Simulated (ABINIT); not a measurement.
# How the form of the self-energy moves the gap of SnSe2 (P-3m1)

How much does the gap of SnSe2 (P-3m1) depend on the approximation to the self-energy?

Calculated with ABINIT 10.8.3; PBE and many-body steps on it, plane waves.

**The experiments to reproduce.**

- Gap 1.21 ± 0.04 eV: quasiparticle gap from STS band edges on large flat area; scanning tunneling spectroscopy, log dI/dV edge fit; 77.6 K; bulk crystal (n-type SnSe2 region of partially converted crystal) (“Lateral heterostructures formed by thermally converting n-type SnSe2 to p-type SnSe”, 2018, arxiv:1804.01202).

- Gap 1 eV: indirect gap from optical absorption (approximate); optical absorption; bulk crystal (quoted in “Lateral heterostructures formed by thermally converting n-type SnSe2 to p-type SnSe”, 2018, arxiv:1804.01202).

- Gap 1.207 eV: direct band-edge excitonic transition; piezoreflectance; 300 K; bulk crystal (CVT-grown single crystal) (“Temperature Dependent Excitonic Transition Energy and Enhanced Electron-Phonon Coupling in Layered Ternary SnS2-xSex Semiconductors with Fully Tunable Stoichiometry”, 2021, pmc:8069899).

### 1. Set-up

It takes space group P-3m1 (No. 164, trigonal). Conventional cell: a = 3.811 Å, b = 3.811 Å, c = 6.136 Å, α = 90.00°, β = 90.00°, γ = 120.00°. Nearest to Sn lie 6 Se at 2.68 Å. Nearest to Se lie 3 Sn at 2.68 Å. Farther neighbours and most contacts between anions are not listed.

The cell and positions come from the Crystallography Open Database and are kept as given unless a step says otherwise.

### 2. Empty states on the mesh, 3×3×2 mesh, 277 bands

This step: ABINIT 10.8.3; DFT, PBE, plane waves, norm-conserving pseudopotentials.

The sums over transitions need many empty states on a uniform mesh; this step solves for them.

Input file run.abi:

```
acell 3*1.0 Angstrom
rprim 
  3.810999999987 0.000000000003 0.000000000000
  -1.905499999996 3.300422813810 0.000000000000
  0.000000000000 0.000000000000 6.136000000000
ntypat 2
znucl 50 34
natom 3
typat 1 2 2
xred 
  0.000000000000 0.000000000000 0.000000000000
  0.333333333333 0.666666666667 0.249000000000
  0.666666666667 0.333333333333 0.751000000000
pp_dirpath "pseudos"
pseudos "Sn.upf, Se.upf"
ecut 39
ngkpt 3 3 2
nshiftk 1
shiftk 0 0 0
kptopt 1
chksymbreak 0
iscf -2
irdden 1
istwfk *1
nband 277
nbdbuf 24
tolwfr 1e-09
nstep 60
prtvol 0
indata_prefix "in"
outdata_prefix "out"
tmpdata_prefix "tmp"
```

Started as:

```bash
OMP_NUM_THREADS=1 mpirun -n 8 abinit run.abi > log
```

Numbers of over 12 decimals in the logs are rounded to 6 here.

Log:

```text
.Version 10.8.3 of ABINIT. v10.8.2 released Aug 2026.

 Symmetries : space group P-3 m 1 (#164); Bravais hP (primitive hexag.)
[... echo of the input left out ...]
== DATASET  1 ==================================================================
-   mpi_nproc: 8, omp_nthreads: 1 (-1 if OMP is not activated)
-    --> not optimal distribution: autoparal keyword recommended in input file <--

--- !DatasetInfo
iteration_state: {dtset: 1, }
dimensions: {natom: 3, nkpt: 6, mband: 277, nsppol: 1, nspinor: 1, nspden: 1, mpw: 6092, }
cutoff_energies: {ecut:  39.0, pawecutdg:  -1.0, }
[...]
4.18277    4.18277    4.22628    4.26300    4.27701    4.28140    4.30973    4.30973
   4.32485    4.32485    4.36554    4.37648    4.37648    4.42288    4.44127    4.44134
   4.48386    4.48522    4.52905    4.53555    4.53749
 prteigrs : prtvol=0 or 1, do not print more k-points.

== END DATASET(S) ==============================================================
================================================================================

 -outvars: echo values of variables after computation  --------
            nband         277
             nkpt           6
          spgroup         164
 [... the other variables as echoed above ...]

 Calculation completed.
```

Run time: 2.6 min. Hardware: 8 MPI ranks of Intel Xeon Platinum 8259CL at 2.50GHz (Skylake/Cascade Lake), shared host; peak memory 0.91 GiB; 21 min of CPU time.

Numbers from this step:

| Property | Result |
| --- | --- |
| gap | 1.063 eV |
| k of the valence top | 0, 0, 0 |
| k of the conduction bottom | 0, 0, 0 |
| least direct gap | 1.063 eV |
| k points computed | 6 |
| lowest point of the top converged band, above the valence top | 109.4654 eV |

On this mesh the gap is 1.063 eV.

The density comes from a self-consistent run that is not shown.

### 3. Screening, 3×3×2 mesh, 253 bands, screening to 190.5 eV

The RPA dielectric matrix is built and inverted for each q.

This step: RPA screening on PBE, plane waves, norm-conserving pseudopotentials.

Edit run.abi of step 2 so:

```diff
@@ -21,10 +21,11 @@
 chksymbreak 0
-iscf -2
-irdden 1
 istwfk *1
-nband 277
-nbdbuf 24
-tolwfr 1e-09
-nstep 60
-prtvol 0
+occopt 1
+irdwfk 1
+optdriver 3
+nband 253
+ecuteps 7
+inclvkb 2
+awtr 1
+symchi 1
 indata_prefix "in"
```

Log:

```text
.Version 10.8.3 of ABINIT. v10.8.2 released Aug 2026.

 Symmetries : space group P-3 m 1 (#164); Bravais hP (primitive hexag.)
[... echo of the input left out ...]
== DATASET  1 ==================================================================
-   mpi_nproc: 8, omp_nthreads: 1 (-1 if OMP is not activated)

--- !DatasetInfo
iteration_state: {dtset: 1, }
dimensions: {natom: 3, nkpt: 6, mband: 253, nsppol: 1, nspinor: 1, nspden: 1, mpw: 6092, }
cutoff_energies: {ecut:  39.0, pawecutdg:  -1.0, }
electrons: {nelect:   4.60000000E+01, charge:   0.00000000E+00, occopt:   1.00000000E+00, tsmear:   1.00000000E-02, }

 SCREENING: Calculation of the susceptibility and dielectric matrices

 Based on a program developped by R.W. Godby, V. Olevano, G. Onida, and L. Reining.
 Incorporated in ABINIT by V. Olevano, G.-M. Rignanese, and M. Torrent.
.Using double precision arithmetic ; gwpc =  8

[... cell and pseudopotentials left out ...]
--------------------------------------------------------------------------------

 ==== K-mesh for the wavefunctions ====
 Number of points in the irreducible wedge :     6
[... list of points left out ...]
 Together with 12 symmetry operations and time-reversal symmetry
 yields    18 points in the full Brillouin Zone.

 ==== Q-mesh for the screening function ====
 Number of points in the irreducible wedge :     6
[... list of points left out ...]
 Together with 12 symmetry operations and time-reversal symmetry
 yields    18 points in the full Brillouin Zone.

 setmesh: FFT mesh size selected  =    25x   25x   48
          total number of points  =        30000

 vcoul_init : cutoff-mode = AUXILIARY_FUNCTION
 q-points for optical limit:   1
     1)      0.000010    0.000020    0.000030

- screening: taking advantage of time-reversal symmetry
- Maximum band index for partially occupied states nbvw = 23
- Remaining bands to be divided among processors   nbcw = 230
- Number of bands treated by each node ~28

 Number of electrons calculated from density =   46.0000; Expected =   46.0000
 average of density, n =  0.088322
 r_s =    1.3930
 omega_plasma =   28.6675 [eV]

 calculating chi0 at frequencies [eV] :
  1    0.000000E+00    0.000000E+00
  2    0.000000E+00    2.866746E+01

--------------------------------------------------------------------------------
  q-point number  1        q = ( 0.000000, 0.000000, 0.000000) [r.l.u.]
--------------------------------------------------------------------------------
[... chi0 elements left out ...]
 For q-point:  0.000010 0.000020 0.000030
  dielectric constant =  20.2267
  dielectric constant without local fields =  23.0342

  Average fulfillment of the sum rule on Im[epsilon] for q-point    1 :     90.72  [%]
[... wings left out ...]
  q-point number  2        q = ( 0.333333, 0.000000, 0.000000) [r.l.u.]
--------------------------------------------------------------------------------
[... chi0 elements left out ...]
  Average fulfillment of the sum rule on Im[epsilon] for q-point    2 :     97.86  [%]

 [... 4 further q-points ...]
```

The job ended after 75 s (8 MPI ranks; peak memory 2.2 GiB).

This step gave:

```yaml
eps_infinity_with_local_fields_on_this_mesh_along_the_program_s_q_direction: 20.23
the_same_without_local_fields: 23.03
plasma_frequency: 28.67 eV
plane_waves_in_the_screening_matrix: 463
```

Local fields lower ε∞ by 12 %. On a Γ-centred mesh this coarse the value itself is usually too large, while a short band sum pulls it down.

### 4. G0W0, Godby-Needs plasmon pole

The self-energy is evaluated for the states that the input lists, and the levels follow from it, in one-shot runs by the linearised quasiparticle equation.

This step: G0W0 on PBE, plane waves, norm-conserving pseudopotentials.

Edit run.abi of step 3 so:

```diff
@@ -24,8 +24,15 @@
 irdwfk 1
-optdriver 3
+optdriver 4
 nband 253
+gwcalctyp 0
+ecutsigx 39
+symsigma 1
+nkptgw 1
+kptgw 
+  0.0000000000 0.0000000000 0.0000000000
+bdgw 
+  21 25
 ecuteps 7
-inclvkb 2
-awtr 1
-symchi 1
+irdscr 1
+ppmodel 1
 indata_prefix "in"
```

Log:

```text
.Version 10.8.3 of ABINIT. v10.8.2 released Aug 2026.

 Symmetries : space group P-3 m 1 (#164); Bravais hP (primitive hexag.)
[... echo of the input left out ...]
== DATASET  1 ==================================================================
-   mpi_nproc: 8, omp_nthreads: 1 (-1 if OMP is not activated)

--- !DatasetInfo
iteration_state: {dtset: 1, }
dimensions: {natom: 3, nkpt: 6, mband: 253, nsppol: 1, nspinor: 1, nspden: 1, mpw: 6092, }
cutoff_energies: {ecut:  39.0, pawecutdg:  -1.0, }
electrons: {nelect:   4.60000000E+01, charge:   0.00000000E+00, occopt:   1.00000000E+00, tsmear:   1.00000000E-02, }

 SIGMA: Calculation of the GW corrections

 Based on a program developped by R.W. Godby, V. Olevano, G. Onida, and L. Reining.
 Incorporated in ABINIT by V. Olevano, G.-M. Rignanese, and M. Torrent.
.Using double precision arithmetic ; gwpc =  8

[... cell and pseudopotentials left out ...]
--------------------------------------------------------------------------------

 ==== K-mesh for the wavefunctions ====
 Number of points in the irreducible wedge :     6
[... list of points left out ...]
 Together with 12 symmetry operations and time-reversal symmetry
 yields    18 points in the full Brillouin Zone.

 ==== Q-mesh for screening function ====
 Number of points in the irreducible wedge :     6
[... list of points left out ...]
 Together with 12 symmetry operations and time-reversal symmetry
 yields    18 points in the full Brillouin Zone.

 vcoul_init : cutoff-mode = AUXILIARY_FUNCTION
 q-points for optical limit:   1
     1)      0.000010    0.000020    0.000030
 setmesh: FFT mesh size selected  =    36x   36x   72
          total number of points  =        93312

 Number of electrons calculated from density =   46.0000; Expected =   46.0000
 average of density, n =  0.088322
 r_s =    1.3930
 omega_plasma =   28.6675 [eV]

 === KS Band Gaps ===
  >>>> For spin  1
   Minimum direct gap =   1.0626 [eV], located at k-point      :   0.0000  0.0000  0.0000
   Fundamental gap    =   1.0626 [eV], Top of valence bands at :   0.0000  0.0000  0.0000
                                       Bottom of conduction at :   0.0000  0.0000  0.0000
 SIGMA fundamental parameters:
 PLASMON POLE MODEL  1
 number of plane-waves for SigmaX                 5979
 number of plane-waves for SigmaC and W            463
 number of plane-waves for wavefunctions          5979
 number of bands                                   253
 number of independent spin polarizations            1
 number of spinorial components                      1
 number of k-points in IBZ                           6
 number of q-points in IBZ                           6
 number of symmetry operations                      12
 number of k-points in BZ                           18
 number of q-points in BZ                           18
 number of frequencies for dSigma/dE                 9
 frequency step for dSigma/dE [eV]                0.25
 number of omega for Sigma on real axis              0
 max omega for Sigma on real axis  [eV]           0.00
 zcut for avoiding poles [eV]                     0.10

 EPSILON^-1 parameters (SCR file):
 dimension of the eps^-1 matrix on file            463
 dimension of the eps^-1 matrix used               463
 number of plane-waves for wavefunctions          5979
 number of bands                                   253
 number of q-points in IBZ                           6
 number of frequencies                               2
 number of real frequencies                          1
 number of imag frequencies                          1

 matrix elements of self-energy operator (all in [eV])

 Perturbative Calculation

--- !SelfEnergy_ee
iteration_state: {dtset: 1, }
kpoint     : [   0.000,    0.000,    0.000, ]
spin       : 1
KS_gap     :    1.063
QP_gap     :    1.881
Delta_QP_KS:    0.818
data: !SigmaeeData |
     Band     E0 <VxcDFT>   SigX SigC(E0)      Z dSigC/dE  Sig(E)    E-E0       E
       21   3.393 -13.952 -17.164   1.989   0.784  -0.275 -14.911  -0.959   2.434
       22   3.393 -13.952 -17.164   1.989   0.784  -0.275 -14.911  -0.959   2.434
       23   3.798 -14.046 -17.403   1.910   0.787  -0.271 -15.185  -1.138   2.660
       24   4.861 -13.167 -10.116  -3.450   0.803  -0.245 -13.487  -0.320   4.541
       25   6.747 -11.004  -7.092  -4.135   0.809  -0.237 -11.184  -0.181   6.566

== END DATASET(S) ==============================================================
================================================================================

 -outvars: echo values of variables after computation  --------
           etotal      0.0000000000E+00
            nband         253
             nkpt           6
          spgroup         164
 [... the other variables as echoed above ...]

 Calculation completed.
```

Wall time 16 s (8 MPI ranks); peak memory 2.2 GiB; 2.1 min of CPU time.

This step gave:

| Property | Result |
| --- | --- |
| G0W0 gap on the points computed | 1.881 eV |
| starting gap on the mesh | 1.063 eV |
| k of the valence top | 0, 0, 0 |
| k of the conduction bottom | 0, 0, 0 |
| Z at the valence top | 0.787 |
| Z at the conduction bottom | 0.803 |
| least direct G0W0 gap on the computed points | 1.881 eV |

The gap on the mesh goes from 1.06 eV to 1.88 eV, a correction of +0.82 eV.

### 5. G0W0, Hybertsen-Louie plasmon pole

Edit run.abi of step 4 so:

```diff
@@ -36,3 +36,3 @@
 irdscr 1
-ppmodel 1
+ppmodel 2
 indata_prefix "in"
```

Log:

```text
.Version 10.8.3 of ABINIT. v10.8.2 released Aug 2026.

 Symmetries : space group P-3 m 1 (#164); Bravais hP (primitive hexag.)
[... echo of the input left out ...]
== DATASET  1 ==================================================================
-   mpi_nproc: 8, omp_nthreads: 1 (-1 if OMP is not activated)

--- !DatasetInfo
iteration_state: {dtset: 1, }
dimensions: {natom: 3, nkpt: 6, mband: 253, nsppol: 1, nspinor: 1, nspden: 1, mpw: 6092, }
cutoff_energies: {ecut:  39.0, pawecutdg:  -1.0, }
electrons: {nelect:   4.60000000E+01, charge:   0.00000000E+00, occopt:   1.00000000E+00, tsmear:   1.00000000E-02, }

 SIGMA: Calculation of the GW corrections

 Based on a program developped by R.W. Godby, V. Olevano, G. Onida, and L. Reining.
 Incorporated in ABINIT by V. Olevano, G.-M. Rignanese, and M. Torrent.
.Using double precision arithmetic ; gwpc =  8

[... cell and pseudopotentials left out ...]
--------------------------------------------------------------------------------

 ==== K-mesh for the wavefunctions ====
 Number of points in the irreducible wedge :     6
[... list of points left out ...]
 Together with 12 symmetry operations and time-reversal symmetry
 yields    18 points in the full Brillouin Zone.

 ==== Q-mesh for screening function ====
 Number of points in the irreducible wedge :     6
[... list of points left out ...]
 Together with 12 symmetry operations and time-reversal symmetry
 yields    18 points in the full Brillouin Zone.

 vcoul_init : cutoff-mode = AUXILIARY_FUNCTION
 q-points for optical limit:   1
     1)      0.000010    0.000020    0.000030
 setmesh: FFT mesh size selected  =    36x   36x   72
          total number of points  =        93312

 Number of electrons calculated from density =   46.0000; Expected =   46.0000
[...]
number of q-points in IBZ                           6
 number of symmetry operations                      12
 number of k-points in BZ                           18
 number of q-points in BZ                           18
 number of frequencies for dSigma/dE                 9
 frequency step for dSigma/dE [eV]                0.25
 number of omega for Sigma on real axis              0
 max omega for Sigma on real axis  [eV]           0.00
 zcut for avoiding poles [eV]                     0.10

 EPSILON^-1 parameters (SCR file):
 dimension of the eps^-1 matrix on file            463
 dimension of the eps^-1 matrix used               463
 number of plane-waves for wavefunctions          5979
 number of bands                                   253
 number of q-points in IBZ                           6
 number of frequencies                               2
 number of real frequencies                          1
 number of imag frequencies                          1

 matrix elements of self-energy operator (all in [eV])

 Perturbative Calculation

--- !SelfEnergy_ee
iteration_state: {dtset: 1, }
kpoint     : [   0.000,    0.000,    0.000, ]
spin       : 1
KS_gap     :    1.063
QP_gap     :    1.922
Delta_QP_KS:    0.859
data: !SigmaeeData |
     Band     E0 <VxcDFT>   SigX SigC(E0)      Z dSigC/dE  Sig(E)    E-E0       E
       21   3.393 -13.952 -17.164   1.567   0.846  -0.182 -15.344  -1.393   2.000
       22   3.393 -13.952 -17.164   1.567   0.846  -0.182 -15.344  -1.393   2.000
       23   3.798 -14.046 -17.403   1.471   0.847  -0.181 -15.643  -1.597   2.202
       24   4.861 -13.167 -10.116  -3.914   0.854  -0.171 -13.904  -0.737   4.124
       25   6.747 -11.004  -7.092  -4.561   0.858  -0.166 -11.560  -0.556   6.191

== END DATASET(S) ==============================================================
================================================================================

 -outvars: echo values of variables after computation  --------
           etotal      0.0000000000E+00
            nband         253
             nkpt           6
          spgroup         164
 [... the other variables as echoed above ...]

 Calculation completed.
```

The job ended after 16 s (8 MPI ranks; peak memory 2 GiB).

Numbers from this step:

```yaml
g0w0_gap_on_the_points_computed: 1.922 eV
starting_gap_on_the_mesh: 1.063 eV
k_of_the_valence_top: 0, 0, 0
k_of_the_conduction_bottom: 0, 0, 0
z_at_the_valence_top: 0.847
z_at_the_conduction_bottom: 0.854
least_direct_g0w0_gap_on_the_computed_points: 1.922 eV
```

Against G0W0 in ABINIT (3×3×2 mesh, 253 bands, screening to 190.5 eV, Godby-Needs plasmon pole), the gap moves by +0.041 eV.

### 6. G0W0, von der Linden-Horsch plasmon pole

Edit run.abi of step 5 so:

```diff
@@ -36,3 +36,3 @@
 irdscr 1
-ppmodel 2
+ppmodel 3
 indata_prefix "in"
```

Log:

```text
.Version 10.8.3 of ABINIT. v10.8.2 released Aug 2026.

 Symmetries : space group P-3 m 1 (#164); Bravais hP (primitive hexag.)
[... echo of the input left out ...]
== DATASET  1 ==================================================================
-   mpi_nproc: 8, omp_nthreads: 1 (-1 if OMP is not activated)

--- !DatasetInfo
iteration_state: {dtset: 1, }
dimensions: {natom: 3, nkpt: 6, mband: 253, nsppol: 1, nspinor: 1, nspden: 1, mpw: 6092, }
cutoff_energies: {ecut:  39.0, pawecutdg:  -1.0, }
[...]
23   3.798 -14.046 -17.403   1.384   0.845  -0.183 -15.713  -1.667   2.131
       24   4.861 -13.167 -10.116  -4.005   0.859  -0.164 -13.987  -0.820   4.041
       25   6.747 -11.004  -7.092  -4.681   0.868  -0.152 -11.671  -0.667   6.080

== END DATASET(S) ==============================================================
================================================================================

 -outvars: echo values of variables after computation  --------
           etotal      0.0000000000E+00
            nband         253
             nkpt           6
          spgroup         164
 [... the other variables as echoed above ...]

 Calculation completed.
```

Elapsed: 19 s, on 8 MPI ranks; peak memory 1.7 GiB; 2.5 min of CPU time.

Numbers from this step:

| Property | Result |
| --- | --- |
| G0W0 gap on the points computed | 1.910 eV |
| starting gap on the mesh | 1.063 eV |
| k of the valence top | 0, 0, 0 |
| k of the conduction bottom | 0, 0, 0 |
| least direct G0W0 gap on the computed points | 1.910 eV |

Against G0W0 in ABINIT (3×3×2 mesh, 253 bands, screening to 190.5 eV, Godby-Needs plasmon pole), the gap moves by +0.029 eV.

(Part 1 of 2 ends here.)

[Paths, hosts, dates, memory and timing lines, banners, echoed tables and standing remarks are left out of the program output.]

[Logs are printed without paths, hosts, clocks, repeated set-up lines and the standing remarks that a program may print on its own settings, such as how far it seeks lower states.]

[Runs of the session that timed out or met a known fault of the program may be left out.]

[Hosts, paths, dates, database ids (printed as entryN), source tags and the programs' standing remarks are cut or masked in the printed files.]

[G0W0 gaps are taken among the corrected bands and points alone; a level outside them can change the order at an edge.]

[Where the unnamed code stands beside ABINIT at settings called matched, ABINIT's density can come from a denser mesh and the files from another edition; pairs whose starting gaps differed by over 0.03 eV were left out, so agreement reads better than it is.]
